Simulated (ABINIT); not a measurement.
# A GW chain in ABINIT: K2Te (Fm-3m), part 2 of 3

Wanted: ground state, empty states, screening and self-energy for K2Te (Fm-3m).

ABINIT 10.8.3; LDA and many-body steps on it, plane waves. Known limits of the many-body steps: not at the basis limit; no spin-orbit coupling; coarse k mesh.

So far. Step 2 (Ground state): The gap is indirect, with the least direct gap 0.06 eV higher.

The database entry behind the starting cell differs from later determinations by our own check (0.1 to 0.3 % short, probably kX units), so it need not match the best structure at ambient conditions.

## Step 3: Bands along the symmetry lines

Level of this step: DFT, LDA, plane waves, norm-conserving pseudopotentials (ABINIT).

The cheap functional maps the bands first; the places of the edges decide which points the dearer methods must see.

Input file run.abi:

```
acell 3*1.0 Angstrom
rprim 
  0.000000000000 4.076000000000 4.076000000000
  4.076000000000 0.000000000000 4.076000000000
  4.076000000000 4.076000000000 0.000000000000
ntypat 2
znucl 19 52
natom 3
typat 1 1 2
xred 
  0.250000000000 0.250000000000 0.250000000000
  0.750000000000 0.750000000000 0.750000000000
  0.000000000000 0.000000000000 0.000000000000
pp_dirpath "pseudos"
pseudos "K.upf, Te.upf"
ecut 39
iscf -2
irdden 1
kptopt 0
nkpt 50
kpt 
  0.00000000 0.00000000 0.00000000
  0.06250000 0.00000000 0.06250000
  0.12500000 0.00000000 0.12500000
  0.18750000 0.00000000 0.18750000
  0.25000000 0.00000000 0.25000000
  0.31250000 0.00000000 0.31250000
  0.37500000 0.00000000 0.37500000
  0.43750000 0.00000000 0.43750000
  0.50000000 0.00000000 0.50000000
  0.51562500 0.03125000 0.51562500
  0.53125000 0.06250000 0.53125000
  0.54687500 0.09375000 0.54687500
  0.56250000 0.12500000 0.56250000
  0.57812500 0.15625000 0.57812500
  0.59375000 0.18750000 0.59375000
  0.60937500 0.21875000 0.60937500
  0.62500000 0.25000000 0.62500000
  0.37500000 0.37500000 0.75000000
  0.32812500 0.32812500 0.65625000
  0.28125000 0.28125000 0.56250000
  0.23437500 0.23437500 0.46875000
  0.18750000 0.18750000 0.37500000
  0.14062500 0.14062500 0.28125000
  0.09375000 0.09375000 0.18750000
  0.04687500 0.04687500 0.09375000
  0.00000000 0.00000000 0.00000000
  0.06250000 0.06250000 0.06250000
  0.12500000 0.12500000 0.12500000
  0.18750000 0.18750000 0.18750000
  0.25000000 0.25000000 0.25000000
  0.31250000 0.31250000 0.31250000
  0.37500000 0.37500000 0.37500000
  0.43750000 0.43750000 0.43750000
  0.50000000 0.50000000 0.50000000
  0.50000000 0.46875000 0.53125000
  0.50000000 0.43750000 0.56250000
  0.50000000 0.40625000 0.59375000
  0.50000000 0.37500000 0.62500000
  0.50000000 0.34375000 0.65625000
  0.50000000 0.31250000 0.68750000
  0.50000000 0.28125000 0.71875000
  0.50000000 0.25000000 0.75000000
  0.50000000 0.21875000 0.71875000
  0.50000000 0.18750000 0.68750000
  0.50000000 0.15625000 0.65625000
  0.50000000 0.12500000 0.62500000
  0.50000000 0.09375000 0.59375000
  0.50000000 0.06250000 0.56250000
  0.50000000 0.03125000 0.53125000
  0.50000000 0.00000000 0.50000000
istwfk *1
nband 28
nbdbuf 2
tolwfr 1e-08
nstep 40
prtwf 0
prtvol 0
indata_prefix "in"
outdata_prefix "out"
tmpdata_prefix "tmp"
```

Launch:

```
> OMP_NUM_THREADS=1 mpirun -n 8 abinit run.abi > log
```

Numbers of over 12 decimals in the logs are rounded to 6 here.

Output:

```text
.Version 10.8.3 of ABINIT. v10.8.2 released Aug 2026.

 Symmetries : space group Fm -3 m (#225); Bravais cF (face-center cubic)
[... echo of the input left out ...]
== DATASET  1 ==================================================================
-   mpi_nproc: 8, omp_nthreads: 1 (-1 if OMP is not activated)

--- !DatasetInfo
iteration_state: {dtset: 1, }
dimensions: {natom: 3, nkpt: 50, mband: 28, nsppol: 1, nspinor: 1, nspden: 1, mpw: 10777, }
cutoff_energies: {ecut:  39.0, pawecutdg:  -1.0, }
electrons: {nelect:   4.20000000E+01, charge:   0.00000000E+00, occopt:   1.00000000E+00, tsmear:   1.00000000E-02, }

 Real(R)+Recip(G) space primitive vectors, cartesian coordinates (Bohr,Bohr^-1):
 R(1)=  0.0000000  7.7025237  7.7025237  G(1)= -0.0649138  0.0649138  0.0649138
 R(2)=  7.7025237  0.0000000  7.7025237  G(2)=  0.0649138 -0.0649138  0.0649138
 R(3)=  7.7025237  7.7025237  0.0000000  G(3)=  0.0649138  0.0649138 -0.0649138
 Unit cell volume ucvol=  9.1396407E+02 bohr^3
 Angles (23,13,12)=  6.00000000E+01  6.00000000E+01  6.00000000E+01 degrees

 getcut: wavevector=  0.0000  0.0000  0.0000  ngfft=  64  64  64
         ecut(hartree)=     39.000   => boxcut(ratio)=   2.08994

--- Pseudopotential description ------------------------------------------------
- K Generated using ONCVPSP code by D. R. Hamann
- 19.00000   9.00000  180309                  znucl, zion, pspdat
12 -1012 2 -1 2170                            pspcod,pspxc,lmax,lloc,mmax
     nproj     2     2     2
  pspatm : epsatm=    8.21740868
         --- l  ekb(1:nproj) -->
             0   10.940065    0.829722
             1    4.437415    0.568178
             2   -3.386874   -1.066382
 pspatm: atomic psp has been read  and splines computed

- Te Generated using ONCVPSP code by D. R. Hamann
- 52.00000  24.00000  180309                  znucl, zion, pspdat
12 -1012 2 -1 1278                            pspcod,pspxc,lmax,lloc,mmax
     nproj     2     2     2
  pspatm : epsatm=   29.40961451
         --- l  ekb(1:nproj) -->
[...]
pspatm: atomic psp has been read  and splines computed

--------------------------------------------------------------------------------

================================================================================
 prteigrs : about to open file out_EIG
 Non-SCF case, kpt    1 (  0.00000  0.00000  0.00000), residuals and eigenvalues=
  4.63E-09  1.80E-09  4.32E-09  6.14E-09  2.02E-09  4.84E-09  6.83E-09  7.39E-09
  9.77E-09  4.84E-09  9.86E-09  4.91E-09  7.37E-09  7.82E-09  3.34E-09  4.49E-09
  7.19E-09  4.04E-09  5.87E-09  6.58E-09  8.81E-09  5.23E-09  6.89E-09  7.67E-09
  6.29E-09  5.23E-09  9.53E-08  6.17E-09
 -5.7010E+00 -3.8703E+00 -3.8703E+00 -3.8703E+00 -1.2048E+00 -1.2048E+00
 -1.2048E+00 -1.2047E+00 -1.2047E+00 -1.0237E+00 -1.0227E+00 -4.2631E-01
 -4.2631E-01 -4.2631E-01 -4.2214E-01 -4.2214E-01 -4.2214E-01 -2.6773E-01
[...]
5.23E-09  6.41E-09  2.18E-08  3.74E-06
[...]
Non-SCF case, kpt    3 (  0.12500  0.00000  0.12500), residuals and eigenvalues=
[...]
Non-SCF case, kpt   49 (  0.50000  0.03125  0.53125), residuals and eigenvalues=
[...]
Non-SCF case, kpt   50 (  0.50000  0.00000  0.50000), residuals and eigenvalues=
[...]
-4.2735E-01 -4.2735E-01 -4.2149E-01 -4.2149E-01 -4.2098E-01 -2.6138E-01
  1.9535E-02  4.8886E-02  4.8886E-02  1.5941E-01  2.0169E-01  2.6478E-01
[...]
--- !ResultsGS
iteration_state: {dtset: 1, }
comment   : Summary of ground state results
lattice_vectors:
- [  0.0000000,   7.7025237,   7.7025237, ]
- [  7.7025237,   0.0000000,   7.7025237, ]
- [  7.7025237,   7.7025237,   0.0000000, ]
lattice_lengths: [  10.89301,   10.89301,   10.89301, ]
lattice_angles: [ 60.000,  60.000,  60.000, ] # degrees, (23, 13, 12)
lattice_volume:   9.1396407E+02
convergence: {deltae:  0.000E+00, res2:  0.000E+00, residm:  9.982E-09, diffor:  0.000E+00, }
etotal    :  -3.40908640E+02
entropy   :   0.00000000E+00
fermie    :   4.97128883E-02
cartesian_stress_tensor: null
pressure_GPa: null
xred      :
- [  2.5000E-01,   2.5000E-01,   2.5000E-01,  K]
- [  7.5000E-01,   7.5000E-01,   7.5000E-01,  K]
- [  0.0000E+00,   0.0000E+00,   0.0000E+00, Te]
cartesian_forces: null
force_length_stats: {min: null, max: null, mean: null, }

 Integrated electronic density in atomic spheres:
 ------------------------------------------------
 Atom  Sphere_radius  Integrated_density
[...]
================================================================================

 ----iterations are completed or convergence reached----

 Mean square residual over all n,k,spin=   56.271E-10; max=  99.824E-10
 reduced coordinates (array xred) for    3 atoms
[...]
0.750000000000      0.750000000000      0.750000000000
       0.000000000000      0.000000000000      0.000000000000

 cartesian coordinates (angstrom) at end:
[...]
length scales=  1.889726125908  1.889726125908  1.889726125908 bohr
              =  1.000000000000  1.000000000000  1.000000000000 angstroms
 prteigrs : about to open file out_EIG
 Eigenvalues (hartree) for nkpt=  50  k points:
 kpt#   1, nband= 28, wtk=  1.00000, kpt=  0.0000  0.0000  0.0000 (reduced coord)
[...]
kpt#   2, nband= 28, wtk=  1.00000, kpt=  0.0625  0.0000  0.0625 (reduced coord)
[...]
kpt#   3, nband= 28, wtk=  1.00000, kpt=  0.1250  0.0000  0.1250 (reduced coord)
[...]
kpt#  49, nband= 28, wtk=  1.00000, kpt=  0.5000  0.0313  0.5313 (reduced coord)
[...]
0.27672    0.28556    0.28771    0.30314
 kpt#  50, nband= 28, wtk=  1.00000, kpt=  0.5000  0.0000  0.5000 (reduced coord)
[...]
-1.20451   -1.02333   -1.02298   -0.42935   -0.42735   -0.42735   -0.42149   -0.42149
  -0.42098   -0.26138    0.01953    0.04889    0.04889    0.15941    0.20169    0.26478
   0.27828    0.28765    0.28765    0.30267

== END DATASET(S) ==============================================================
================================================================================

 -outvars: echo values of variables after computation  --------
            nband          28
             nkpt          50
          spgroup         225
 [... the other variables as echoed above ...]

 Calculation completed.
```

Run time: 53 s. Hardware: 8 MPI ranks of Arm Neoverse V1, shared host; peak memory 0.9 GiB; 7 min of CPU time.

Numbers from this step:

| Property | Result |
| --- | --- |
| gap | 1.962 eV |
| k of the valence top | 0.2812, 0.2812, 0.5625 |
| k of the conduction bottom | 0, 0, 0 |
| least direct gap | 2.020 eV |

The gap is 1.962 eV, as in the run before at this level.

Electronic bands along the path, in eV, zero at the top of the highest filled band:

```
    point  band 18  band 19  band 20  band 21  band 22  band 23  band 24  band 25
        Γ    -8.64    -0.06    -0.06    -0.06     1.96     4.85     4.85     6.39
  halfway    -8.55    -0.57    -0.04    -0.04     3.21     4.35     5.02     5.25
        X    -8.47    -0.82    -0.02    -0.02     2.98     4.14     5.85     6.22
  halfway    -8.47    -0.77    -0.10    -0.02     3.06     4.24     5.85     5.96
        U    -8.47    -0.63    -0.29    -0.01     3.28     4.44     5.59     5.69
jump to K    -8.47    -0.63    -0.29    -0.01     3.28     4.44     5.59     5.69
  halfway    -8.55    -0.54    -0.12    -0.01     3.36     4.61     4.77     5.44
        Γ    -8.64    -0.06    -0.06    -0.06     1.96     4.85     4.85     6.39
  halfway    -8.57    -0.50    -0.03    -0.03     2.98     4.83     4.83     5.53
        L    -8.50    -0.75     0.00     0.00     3.79     4.49     4.87     4.87
  halfway    -8.49    -0.62    -0.25    -0.01     3.69     4.37     5.12     5.19
        W    -8.47    -0.46    -0.46    -0.05     3.29     4.90     4.90     5.48
  halfway    -8.47    -0.72    -0.16    -0.04     3.12     4.35     5.59     5.91
        X    -8.47    -0.82    -0.02    -0.02     2.98     4.14     5.85     6.22
```

The electronic bands as a text plot (rows in eV, shown from -8.0 to 5.9 only):

```
    5.6 |    +  +++++++++++++++++++         +          ++++++++++
    5.0 |+++++++  +         +++++++++++++++++++++++++++++++++
    4.4 |  ++++++++++++++++++++++               ++++ +++    +++++
    3.8 |                   ++++                +++++++
    3.3 |     ++++++++++++++    +           ++++       ++++++++++
    2.7 |  +++                   ++++      +
    2.1 |++                          ++++++
    1.5 |
    0.9 |
    0.4 |
   -0.2 |********************************************************
   -0.8 |     ************* *****           *************  ******
   -1.4 |
   -1.9 |
   -2.5 |
   -3.1 |
   -3.7 |
   -4.2 |
   -4.8 |
   -5.4 |
   -6.0 |
   -6.6 |
   -7.1 |
   -7.7 |
         Γ           X  U|K            Γ         L        W     X
```

## Step 4: Empty states on the mesh, 2×2×2 mesh, 82 bands

The sums over transitions need many empty states on a uniform mesh; this step solves for them.

Input file run.abi:

```
acell 3*1.0 Angstrom
rprim 
  0.000000000000 4.076000000000 4.076000000000
  4.076000000000 0.000000000000 4.076000000000
  4.076000000000 4.076000000000 0.000000000000
ntypat 2
znucl 19 52
natom 3
typat 1 1 2
xred 
  0.250000000000 0.250000000000 0.250000000000
  0.750000000000 0.750000000000 0.750000000000
  0.000000000000 0.000000000000 0.000000000000
pp_dirpath "pseudos"
pseudos "K.upf, Te.upf"
ecut 39
ngkpt 2 2 2
nshiftk 1
shiftk 0 0 0
kptopt 1
chksymbreak 0
iscf -2
irdden 1
istwfk *1
nband 82
nbdbuf 6
tolwfr 1e-09
nstep 60
prtvol 0
indata_prefix "in"
outdata_prefix "out"
tmpdata_prefix "tmp"
```

Launch:

```
> OMP_NUM_THREADS=2 mpirun -n 3 abinit run.abi > log
```

Output:

```text
.Version 10.8.3 of ABINIT. v10.8.2 released Aug 2026.

 Symmetries : space group Fm -3 m (#225); Bravais cF (face-center cubic)
[... echo of the input left out ...]
== DATASET  1 ==================================================================
-   mpi_nproc: 3, omp_nthreads: 2 (-1 if OMP is not activated)

--- !DatasetInfo
iteration_state: {dtset: 1, }
dimensions: {natom: 3, nkpt: 3, mband: 82, nsppol: 1, nspinor: 1, nspden: 1, mpw: 10777, }
cutoff_energies: {ecut:  39.0, pawecutdg:  -1.0, }
electrons: {nelect:   4.20000000E+01, charge:   0.00000000E+00, occopt:   1.00000000E+00, tsmear:   1.00000000E-02, }

 Real(R)+Recip(G) space primitive vectors, cartesian coordinates (Bohr,Bohr^-1):
 R(1)=  0.0000000  7.7025237  7.7025237  G(1)= -0.0649138  0.0649138  0.0649138
 R(2)=  7.7025237  0.0000000  7.7025237  G(2)=  0.0649138 -0.0649138  0.0649138
 R(3)=  7.7025237  7.7025237  0.0000000  G(3)=  0.0649138  0.0649138 -0.0649138
 Unit cell volume ucvol=  9.1396407E+02 bohr^3
 Angles (23,13,12)=  6.00000000E+01  6.00000000E+01  6.00000000E+01 degrees

 getcut: wavevector=  0.0000  0.0000  0.0000  ngfft=  64  64  64
         ecut(hartree)=     39.000   => boxcut(ratio)=   2.08994

--- Pseudopotential description ------------------------------------------------
- K Generated using ONCVPSP code by D. R. Hamann
- 19.00000   9.00000  180309                  znucl, zion, pspdat
12 -1012 2 -1 2170                            pspcod,pspxc,lmax,lloc,mmax
     nproj     2     2     2
  pspatm : epsatm=    8.21740868
         --- l  ekb(1:nproj) -->
             0   10.940065    0.829722
             1    4.437415    0.568178
             2   -3.386874   -1.066382
 pspatm: atomic psp has been read  and splines computed

- Te Generated using ONCVPSP code by D. R. Hamann
- 52.00000  24.00000  180309                  znucl, zion, pspdat
12 -1012 2 -1 1278                            pspcod,pspxc,lmax,lloc,mmax
     nproj     2     2     2
  pspatm : epsatm=   29.40961451
         --- l  ekb(1:nproj) -->
[...]
pspatm: atomic psp has been read  and splines computed

--------------------------------------------------------------------------------

================================================================================
 prteigrs : about to open file out_EIG
 Non-SCF case, kpt    1 (  0.00000  0.00000  0.00000), residuals and eigenvalues=
  5.06E-10  5.90E-10  7.54E-10  6.16E-10  2.66E-10  4.46E-10  9.21E-10  6.88E-10
  7.13E-10  7.68E-10  7.83E-10  1.71E-10  2.85E-10  6.70E-10  1.87E-10  5.32E-10
  8.41E-10  4.02E-10  1.44E-10  2.90E-10  6.21E-10  1.68E-10  1.39E-10  4.36E-10
[...]
1.89E-05  2.19E-05
 -5.7010E+00 -3.8703E+00 -3.8703E+00 -3.8703E+00 -1.2048E+00 -1.2048E+00
 -1.2048E+00 -1.2047E+00 -1.2047E+00 -1.0237E+00 -1.0227E+00 -4.2631E-01
 -4.2631E-01 -4.2631E-01 -4.2214E-01 -4.2214E-01 -4.2214E-01 -2.6773E-01
[...]
8.6540E-01  8.6540E-01  8.6540E-01  9.0365E-01  9.6104E-01  9.6104E-01
  9.6104E-01  1.0452E+00  1.0452E+00  1.0452E+00  1.0631E+00  1.0631E+00
  1.0631E+00  1.1304E+00  1.1305E+00  1.1306E+00
 prteigrs : prtvol=0 or 1, do not print more k-points.

--- !ResultsGS
iteration_state: {dtset: 1, }
comment   : Summary of ground state results
lattice_vectors:
- [  0.0000000,   7.7025237,   7.7025237, ]
- [  7.7025237,   0.0000000,   7.7025237, ]
- [  7.7025237,   7.7025237,   0.0000000, ]
lattice_lengths: [  10.89301,   10.89301,   10.89301, ]
lattice_angles: [ 60.000,  60.000,  60.000, ] # degrees, (23, 13, 12)
lattice_volume:   9.1396407E+02
convergence: {deltae:  0.000E+00, res2:  0.000E+00, residm:  9.993E-10, diffor:  0.000E+00, }
etotal    :  -3.40908640E+02
entropy   :   0.00000000E+00
fermie    :   4.97128883E-02
cartesian_stress_tensor: null
pressure_GPa: null
xred      :
- [  2.5000E-01,   2.5000E-01,   2.5000E-01,  K]
- [  7.5000E-01,   7.5000E-01,   7.5000E-01,  K]
- [  0.0000E+00,   0.0000E+00,   0.0000E+00, Te]
cartesian_forces: null
force_length_stats: {min: null, max: null, mean: null, }

 Integrated electronic density in atomic spheres:
 ------------------------------------------------
 Atom  Sphere_radius  Integrated_density
[...]
================================================================================

 ----iterations are completed or convergence reached----

 Mean square residual over all n,k,spin=   46.260E-11; max=  99.928E-11
 reduced coordinates (array xred) for    3 atoms
[...]
0.750000000000      0.750000000000      0.750000000000
       0.000000000000      0.000000000000      0.000000000000

 cartesian coordinates (angstrom) at end:
    1      2.038000     2.038000     2.038000
    2      6.114000     6.114000     6.114000
    3      0.000000     0.000000     0.000000
 length scales=  1.889726125908  1.889726125908  1.889726125908 bohr
              =  1.000000000000  1.000000000000  1.000000000000 angstroms
 prteigrs : about to open file out_EIG
 Eigenvalues (hartree) for nkpt=   3  k points:
 kpt#   1, nband= 82, wtk=  0.12500, kpt=  0.0000  0.0000  0.0000 (reduced coord)
[...]
0.85590    0.85590    0.86540    0.86540    0.86540    0.90365    0.96104    0.96104
   0.96104    1.04519    1.04519    1.04519    1.06309    1.06309    1.06309    1.13040
   1.13051    1.13057
 prteigrs : prtvol=0 or 1, do not print more k-points.

== END DATASET(S) ==============================================================
================================================================================

 -outvars: echo values of variables after computation  --------
            nband          82
             nkpt           3
          spgroup         225
 [... the other variables as echoed above ...]

 Calculation completed.
```

Wall time 18 s (3 MPI ranks); peak memory 0.33 GiB.

This step gave:

* gap: 1.962 eV
* k of the valence top: 0.5, 0, 0
* k of the conduction bottom: 0, 0, 0
* least direct gap: 2.020 eV
* k points computed: 3
* lowest point of the top converged band, above the valence top: 27.09 eV

On this mesh the gap is 1.962 eV.

## Step 5: Screening, 2×2×2 mesh, 76 bands, screening to 87.1 eV

The RPA dielectric matrix is built and inverted for each q.

This step: RPA screening on LDA, plane waves, norm-conserving pseudopotentials.

Changes to run.abi since step 4:

```diff
@@ -21,10 +21,11 @@
 chksymbreak 0
-iscf -2
-irdden 1
 istwfk *1
-nband 82
-nbdbuf 6
-tolwfr 1e-09
-nstep 60
-prtvol 0
+occopt 1
+irdwfk 1
+optdriver 3
+nband 76
+ecuteps 3.2
+inclvkb 2
+awtr 1
+symchi 1
 indata_prefix "in"
```

Launch:

```
> OMP_NUM_THREADS=1 mpirun -n 8 abinit run.abi > log
```

Output:

```text
.Version 10.8.3 of ABINIT. v10.8.2 released Aug 2026.

 Symmetries : space group Fm -3 m (#225); Bravais cF (face-center cubic)
[... echo of the input left out ...]
== DATASET  1 ==================================================================
-   mpi_nproc: 8, omp_nthreads: 1 (-1 if OMP is not activated)

--- !DatasetInfo
iteration_state: {dtset: 1, }
dimensions: {natom: 3, nkpt: 3, mband: 76, nsppol: 1, nspinor: 1, nspden: 1, mpw: 10777, }
cutoff_energies: {ecut:  39.0, pawecutdg:  -1.0, }
electrons: {nelect:   4.20000000E+01, charge:   0.00000000E+00, occopt:   1.00000000E+00, tsmear:   1.00000000E-02, }

 SCREENING: Calculation of the susceptibility and dielectric matrices

 Based on a program developped by R.W. Godby, V. Olevano, G. Onida, and L. Reining.
 Incorporated in ABINIT by V. Olevano, G.-M. Rignanese, and M. Torrent.
.Using double precision arithmetic ; gwpc =  8

[... cell and pseudopotentials left out ...]
--------------------------------------------------------------------------------

 ==== K-mesh for the wavefunctions ====
 Number of points in the irreducible wedge :     3
[... list of points left out ...]
 Together with 48 symmetry operations and time-reversal symmetry
 yields     8 points in the full Brillouin Zone.

 ==== Q-mesh for the screening function ====
 Number of points in the irreducible wedge :     3
[... list of points left out ...]
 Together with 48 symmetry operations and time-reversal symmetry
 yields     8 points in the full Brillouin Zone.

 setmesh: FFT mesh size selected  =    40x   40x   40
          total number of points  =        64000

 vcoul_init : cutoff-mode = AUXILIARY_FUNCTION
 q-points for optical limit:   1
     1)      0.000010    0.000020    0.000030

- screening: taking advantage of time-reversal symmetry
- Maximum band index for partially occupied states nbvw = 21
- Remaining bands to be divided among processors   nbcw = 55
- Number of bands treated by each node ~6

 Number of electrons calculated from density =   42.0000; Expected =   42.0000
 average of density, n =  0.045954
 r_s =    1.7319
 omega_plasma =   20.6783 [eV]

 calculating chi0 at frequencies [eV] :
  1    0.000000E+00    0.000000E+00
  2    0.000000E+00    2.067834E+01

--------------------------------------------------------------------------------
  q-point number  1        q = ( 0.000000, 0.000000, 0.000000) [r.l.u.]
--------------------------------------------------------------------------------
[... chi0 elements left out ...]
 For q-point:  0.000010 0.000020 0.000030
  dielectric constant =   4.7870
  dielectric constant without local fields =   5.9840

  Average fulfillment of the sum rule on Im[epsilon] for q-point    1 :     37.16  [%]
[... wings left out ...]
  q-point number  2        q = ( 0.500000, 0.000000, 0.000000) [r.l.u.]
--------------------------------------------------------------------------------
[... chi0 elements left out ...]
  Average fulfillment of the sum rule on Im[epsilon] for q-point    2 :     42.55  [%]

 [... 1 further q-points ...]
```

Wall time 7.3 s (8 MPI ranks); peak memory 1.9 GiB.

Numbers from this step:

```
ε∞ with local fields, on this mesh, along the program's q direction : 4.787
the same without local fields                                       : 5.984
plasma frequency                                                    : 20.68 eV
plane waves in the screening matrix                                 : 259
```

Local fields lower ε∞ by 20 %. On a Γ-centred mesh this coarse the value itself is usually too large, while a short band sum pulls it down.

[end of part 2 of 3]

[Paths, hosts, dates, memory and timing lines, banners, echoed tables and standing remarks are left out of the program output.]

[Logs are printed without paths, hosts, clocks, repeated set-up lines and the standing remarks that a program may print on its own settings, such as how far it seeks lower states.]

[Runs of the session that timed out or met a known fault of the program may be left out.]

[Hosts, paths, dates, database ids (printed as entryN), source tags and the programs' standing remarks are cut or masked in the printed files.]

[G0W0 gaps are taken among the corrected bands and points alone; a level outside them can change the order at an edge.]

[Where the unnamed code stands beside ABINIT at settings called matched, ABINIT's density can come from a denser mesh and the files from another edition; pairs whose starting gaps differed by over 0.03 eV were left out, so agreement reads better than it is.]
